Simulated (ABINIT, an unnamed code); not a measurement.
Records of electronic-structure calculations.

**KF (Carobbiite): from the cell to the phonon bands**

Symmetry: Fm-3m, No. 225, cubic system. The conventional cell has a = 5.158 Å, b = 5.158 Å, c = 5.158 Å, α = 90.00°, β = 90.00°, γ = 90.00°. Nearest to K lie 6 F at 2.58 Å. Nearest to F lie 6 K at 2.58 Å. Farther neighbours and most contacts between anions are not listed.

```yaml
method: DFT LDA, scalar-relativistic, plane waves, PseudoDojo norm-conserving pseudopotentials
program: ABINIT 10.8.3
settings_of_one_run: cutoff 34 Ha, 8×8×8 k-mesh, nonlocal form spherical harmonics, fixed occupations, tolvrs 1.00e-10, 4×4×4 q-mesh
notes: The program’s warnings: ASR/=0 not allowed with q/=0 => ASR reset to 0 locally 
. The base run prints -1.8 GPa, mostly the error of a finite basis; the relaxation, with a smoothed and higher cutoff, had brought the cell to rest. An error of this size shows a cutoff that is short for these files. These are harmonic frequencies at zero temperature: anharmonic shifts and linewidths and thermal expansion are left out. A run on a mesh of wavevectors was begun and cut off at its time limit; it is not shown, and nothing is said of wavevectors that it left out.
space_group_after_relaxation: Fm-3m
volume_per_atom: 17.2 Å³
highest_optical_zone_centre_mode_no_lo_to_term: 210.9 cm⁻¹
highest_mode_moved_by_the_lo_to_term: 339.6 cm⁻¹
mean_high_frequency_dielectric_constant: 2.10
largest_born_charge_in_size_third_of_the_trace: 1.15 e
mean_static_dielectric_constant: 5.43
q_mesh: 4×4×4
lowest_mode_on_the_q_mesh_acoustic_ones_at_the_zone_centre_apart: 62.6 cm⁻¹
zero_point_energy_per_atom: 33.1 meV
heat_capacity_at_300_k: 23.3 J/(mol atoms K)
vibrational_entropy_at_300_k: 31.4 J/(mol atoms K)
imaginary_modes_on_the_q_mesh: none
```

KF (Carobbiite) is dynamically stable on the 4×4×4 mesh; its spectrum reaches 340 cm⁻¹. At the LDA level the optical modes of KF (Carobbiite) at the zone centre (no LO-TO term) lie at 211 cm⁻¹.

Wall times in the study that this comes from, which may hold more runs than are used here (LDA, KF, 2 atoms), on shared hosts:

| program | run | k-mesh | cutoff | q-mesh | hardware | runs | wall time |
| --- | --- | --- | --- | --- | --- | --- | --- |
| unnamed code | SCF | 6×6×6 | 925.2 eV | – | 4 threads of Intel Xeon Platinum 8488C (Sapphire Rapids) | 1 | 0.32 s |
| unnamed code | cell relaxation | 6×6×6 | 925.2 eV | – | 4 threads of Intel Xeon Platinum 8488C (Sapphire Rapids) | 2 | 0.62 to 2.7 s each |

Each time is that of one step. Some steps read the files of earlier runs, which need not all be listed here.

[Host names and launcher messages were left out of these logs when they were recorded.]

[Logs are printed without paths, hosts, clocks, repeated set-up lines and the standing remarks that a program may print on its own settings, such as how far it seeks lower states.]

[Hosts, paths, dates, database ids (printed as entryN), source tags and the programs' standing remarks are cut or masked in the printed files.]
